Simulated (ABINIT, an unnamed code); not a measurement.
# AlAs (F-43m): bands and cutoff in G0W0 with ABINIT, part 2 of 2

Wanted: a converged G0W0 gap of AlAs (F-43m), or an estimate of the limit.

ABINIT 10.8.3.22 (patched build); LDA and many-body steps on it, plane waves. Known limits of the many-body steps: not at the basis limit; exchange with frozen shells missing; no spin-orbit coupling; coarse k mesh.

So far. Step 3 (Screening, 4×4×4 mesh, 18 bands, screening to 62.6 eV): Local fields lower ε∞ by 11 %. On a Γ-centred mesh this coarse the value itself is usually too large, while a short band sum pulls it down. Step 4 (18 bands, 62.6 eV): The gap on the mesh goes from 1.35 eV to 2.22 eV, a correction of +0.87 eV.

**6. 39 bands, 114.3 eV**

This step: G0W0 on LDA, plane waves, norm-conserving pseudopotentials.

run.abi

```
acell 3*1.0 Angstrom
rprim 
  -0.000000000000 2.830400000000 2.830400000000
  2.830400000000 0.000000000000 2.830400000000
  2.830400000000 2.830400000000 0.000000000000
ntypat 2
znucl 13 33
natom 2
typat 1 2
xred 
  0.000000000000 0.000000000000 0.000000000000
  0.250000000000 0.250000000000 0.250000000000
pp_dirpath "pseudos"
pseudos "Al.upf, As.upf"
ecut 34
ngkpt 4 4 4
nshiftk 1
shiftk 0 0 0
kptopt 1
chksymbreak 0
istwfk *1
occopt 1
irdwfk 1
optdriver 4
nband 39
gwcalctyp 0
ecutsigx 34
symsigma 1
nkptgw 2
kptgw 
  0.0000000000 0.0000000000 0.0000000000
  0.5000000000 0.5000000000 0.0000000000
bdgw 
  7 13
  8 11
ecuteps 4.2
irdscr 1
ppmodel 1
indata_prefix "in"
outdata_prefix "out"
tmpdata_prefix "tmp"
```

The run is started by

```sh
$ abinit run.abi > log
```

Numbers of over 12 decimals in the logs are rounded to 6 here.

The log of the run:

```text
.Version 10.8.3.22 of ABINIT. v10.8.2 released Aug 2026.

 Symmetries : space group F-4 3 m (#216); Bravais cF (face-center cubic)
[... echo of the input left out ...]
== DATASET  1 ==================================================================
-   mpi_nproc: 1, omp_nthreads: -1 (-1 if OMP is not activated)

--- !DatasetInfo
iteration_state: {dtset: 1, }
dimensions: {natom: 2, nkpt: 8, mband: 39, nsppol: 1, nspinor: 1, nspden: 1, mpw: 2914, }
cutoff_energies: {ecut:  34.0, pawecutdg:  -1.0, }
electrons: {nelect:   1.80000000E+01, charge:   0.00000000E+00, occopt:   1.00000000E+00, tsmear:   1.00000000E-02, }

 SIGMA: Calculation of the GW corrections

 Based on a program developped by R.W. Godby, V. Olevano, G. Onida, and L. Reining.
 Incorporated in ABINIT by V. Olevano, G.-M. Rignanese, and M. Torrent.
.Using double precision arithmetic ; gwpc =  8

[... cell and pseudopotentials left out ...]
--------------------------------------------------------------------------------

 ==== K-mesh for the wavefunctions ====
 Number of points in the irreducible wedge :     8
[... list of points left out ...]
 Together with 24 symmetry operations and time-reversal symmetry
 yields    64 points in the full Brillouin Zone.

 ==== Q-mesh for screening function ====
 Number of points in the irreducible wedge :     8
[... list of points left out ...]
 Together with 24 symmetry operations and time-reversal symmetry
 yields    64 points in the full Brillouin Zone.

 vcoul_init : cutoff-mode = AUXILIARY_FUNCTION
 q-points for optical limit:   1
     1)      0.000010    0.000020    0.000030
 setmesh: FFT mesh size selected  =    40x   40x   40
          total number of points  =        64000

 Number of electrons calculated from density =   18.0000; Expected =   18.0000
[...]
number of omega for Sigma on real axis              0
 max omega for Sigma on real axis  [eV]           0.00
 zcut for avoiding poles [eV]                     0.10

 EPSILON^-1 parameters (SCR file):
 dimension of the eps^-1 matrix on file            137
 dimension of the eps^-1 matrix used               137
 number of plane-waves for wavefunctions          2891
 number of bands                                    39
 number of q-points in IBZ                           8
 number of frequencies                               2
 number of real frequencies                          1
 number of imag frequencies                          1

 matrix elements of self-energy operator (all in [eV])

 Perturbative Calculation

--- !SelfEnergy_ee
iteration_state: {dtset: 1, }
kpoint     : [   0.000,    0.000,    0.000, ]
spin       : 1
KS_gap     :    1.835
QP_gap     :    2.882
Delta_QP_KS:    1.048
data: !SigmaeeData |
     Band     E0 <VxcDFT>   SigX SigC(E0)      Z dSigC/dE  Sig(E)    E-E0       E
        7   3.709 -12.770 -15.317   1.955   0.785  -0.274 -13.235  -0.464   3.244
        8   3.709 -12.770 -15.317   1.955   0.785  -0.274 -13.235  -0.464   3.244
        9   3.709 -12.770 -15.317   1.955   0.785  -0.274 -13.235  -0.464   3.244
[...]
--- !SelfEnergy_ee
iteration_state: {dtset: 1, }
kpoint     : [   0.500,    0.500,    0.000, ]
spin       : 1
KS_gap     :    3.523
QP_gap     :    4.501
Delta_QP_KS:    0.978
data: !SigmaeeData |
     Band     E0 <VxcDFT>   SigX SigC(E0)      Z dSigC/dE  Sig(E)    E-E0       E
[...]
10   5.060  -8.534  -4.576  -3.472   0.801  -0.248  -8.145   0.389   5.449
       11   5.922  -9.156  -5.076  -3.452   0.798  -0.252  -8.655   0.501   6.423

== END DATASET(S) ==============================================================
================================================================================

 -outvars: echo values of variables after computation  --------
           etotal      0.0000000000E+00
            nband          39
             nkpt           8
          spgroup         216
 [... the other variables as echoed above ...]

 Calculation completed.
```

Numbers from this step:

* G0W0 gap on the points computed: 2.205 eV
* starting gap on the mesh: 1.351 eV
* k of the valence top: 0, 0, 0
* k of the conduction bottom: 0.5, 0.5, 0
* Z at the valence top: 0.785
* Z at the conduction bottom: 0.801
* least direct G0W0 gap on the computed points: 2.883 eV

Against G0W0 in ABINIT (4×4×4 mesh, 18 bands, screening to 62.6 eV, Godby-Needs plasmon pole), the gap moves by −0.017 eV.

**7. Screening, 4×4×4 mesh, 82 bands, screening to 176.9 eV**

This step: RPA screening on LDA, plane waves, norm-conserving pseudopotentials.

Changes to run.abi since step 6:

```diff
@@ -23,17 +23,8 @@
 irdwfk 1
-optdriver 4
-nband 39
-gwcalctyp 0
-ecutsigx 34
-symsigma 1
-nkptgw 2
-kptgw 
-  0.0000000000 0.0000000000 0.0000000000
-  0.5000000000 0.5000000000 0.0000000000
-bdgw 
-  7 13
-  8 11
-ecuteps 4.2
-irdscr 1
-ppmodel 1
+optdriver 3
+nband 82
+ecuteps 6.5
+inclvkb 2
+awtr 1
+symchi 1
 indata_prefix "in"
```

The run is started by

```sh
$ abinit run.abi > log
```

The log of the run:

```text
.Version 10.8.3.22 of ABINIT. v10.8.2 released Aug 2026.

 Symmetries : space group F-4 3 m (#216); Bravais cF (face-center cubic)
[... echo of the input left out ...]
== DATASET  1 ==================================================================
-   mpi_nproc: 1, omp_nthreads: -1 (-1 if OMP is not activated)

--- !DatasetInfo
iteration_state: {dtset: 1, }
dimensions: {natom: 2, nkpt: 8, mband: 82, nsppol: 1, nspinor: 1, nspden: 1, mpw: 2914, }
cutoff_energies: {ecut:  34.0, pawecutdg:  -1.0, }
[...]
--------------------------------------------------------------------------------
[... chi0 elements left out ...]
 For q-point:  0.000010 0.000020 0.000030
  dielectric constant =  15.6747
  dielectric constant without local fields =  17.5485

  Average fulfillment of the sum rule on Im[epsilon] for q-point    1 :     56.45  [%]
[... wings left out ...]
  q-point number  2        q = ( 0.250000, 0.000000, 0.000000) [r.l.u.]
--------------------------------------------------------------------------------
[... chi0 elements left out ...]
  Average fulfillment of the sum rule on Im[epsilon] for q-point    2 :     66.14  [%]

 [... 6 further q-points ...]
```

This step gave:

```yaml
eps_infinity_with_local_fields_on_this_mesh_along_the_program_s_q_direction: 15.67
the_same_without_local_fields: 17.55
plasma_frequency: 23.39 eV
plane_waves_in_the_screening_matrix: 259
```

**8. 82 bands, 176.9 eV**

This step: G0W0 on LDA, plane waves, norm-conserving pseudopotentials.

Changes to run.abi since step 7:

```diff
@@ -23,8 +23,17 @@
 irdwfk 1
-optdriver 3
+optdriver 4
 nband 82
+gwcalctyp 0
+ecutsigx 34
+symsigma 1
+nkptgw 2
+kptgw 
+  0.0000000000 0.0000000000 0.0000000000
+  0.5000000000 0.5000000000 0.0000000000
+bdgw 
+  7 13
+  8 11
 ecuteps 6.5
-inclvkb 2
-awtr 1
-symchi 1
+irdscr 1
+ppmodel 1
 indata_prefix "in"
```

The run is started by

```sh
$ abinit run.abi > log
```

The log of the run:

```text
.Version 10.8.3.22 of ABINIT. v10.8.2 released Aug 2026.

 Symmetries : space group F-4 3 m (#216); Bravais cF (face-center cubic)
[... echo of the input left out ...]
== DATASET  1 ==================================================================
-   mpi_nproc: 1, omp_nthreads: -1 (-1 if OMP is not activated)

--- !DatasetInfo
iteration_state: {dtset: 1, }
dimensions: {natom: 2, nkpt: 8, mband: 82, nsppol: 1, nspinor: 1, nspden: 1, mpw: 2914, }
cutoff_energies: {ecut:  34.0, pawecutdg:  -1.0, }
[...]
Band     E0 <VxcDFT>   SigX SigC(E0)      Z dSigC/dE  Sig(E)    E-E0       E
[...]
10   5.060  -8.534  -4.576  -3.714   0.800  -0.250  -8.339   0.195   5.255
       11   5.922  -9.156  -5.076  -3.730   0.797  -0.255  -8.877   0.279   6.201

== END DATASET(S) ==============================================================
================================================================================

 -outvars: echo values of variables after computation  --------
           etotal      0.0000000000E+00
            nband          82
             nkpt           8
          spgroup         216
 [... the other variables as echoed above ...]

 Calculation completed.
```

This step gave:

- G0W0 gap on the points computed: 2.311 eV
- starting gap on the mesh: 1.351 eV
- k of the valence top: 0, 0, 0
- k of the conduction bottom: 0.5, 0.5, 0
- least direct G0W0 gap on the computed points: 2.904 eV

Against G0W0 in ABINIT (4×4×4 mesh, 39 bands, screening to 114.3 eV, Godby-Needs plasmon pole), the gap moves by +0.106 eV.

**9. Side by side**

```
               run   mesh  bands  screening cutoff (eV)  DFT gap (eV)  gap on the mesh (eV)  direct (eV)  ε∞ used
 18 bands, 62.6 eV  4×4×4     18                   62.6         1.351                 2.222        2.931    15.55
39 bands, 114.3 eV  4×4×4     39                  114.3         1.351                 2.205        2.883    15.63
82 bands, 176.9 eV  4×4×4     82                  176.9         1.351                 2.311        2.904    15.67
```

**10. Outcome**

| Quantity | Value |
| --- | --- |
| 18 bands, 62.6 eV | 2.222 eV |
| 39 bands, 114.3 eV | 2.205 eV |
| 82 bands, 176.9 eV | 2.311 eV |
| known limits | not at the basis limit; exchange with frozen shells missing; no spin-orbit coupling; coarse k mesh |

From the first rung to the last the gap moves by +0.09 eV. The gap turns back along the series, so no limit is drawn from it. In the G0W0 runs levels were corrected at 2 k points alone, so a gap called «on the mesh» is the least over those, and an edge elsewhere would be missed. The 4×4×4 mesh is coarse for this cell, which bears on the long-range parts of exchange and screening. The norm-conserving file of at least one element keeps a d shell over frozen s and p shells of the same row. Exchange with those shells is missing from the self-energy, an error of 0.3 to 0.9 eV in cases checked, whose sign depends on which edge lies on those atoms. The many-body steps are scalar-relativistic: spin-orbit coupling is not in them.

[Paths, hosts, dates, memory and timing lines, banners, echoed tables and standing remarks are left out of the program output.]

[Logs are printed without paths, hosts, clocks, repeated set-up lines and the standing remarks that a program may print on its own settings, such as how far it seeks lower states.]

[Runs of the session that timed out or met a known fault of the program may be left out.]

[Hosts, paths, dates, database ids (printed as entryN), source tags and the programs' standing remarks are cut or masked in the printed files.]

[G0W0 gaps are taken among the corrected bands and points alone; a level outside them can change the order at an edge.]

[Where the unnamed code stands beside ABINIT at settings called matched, ABINIT's density can come from a denser mesh and the files from another edition; pairs whose starting gaps differed by over 0.03 eV were left out, so agreement reads better than it is.]
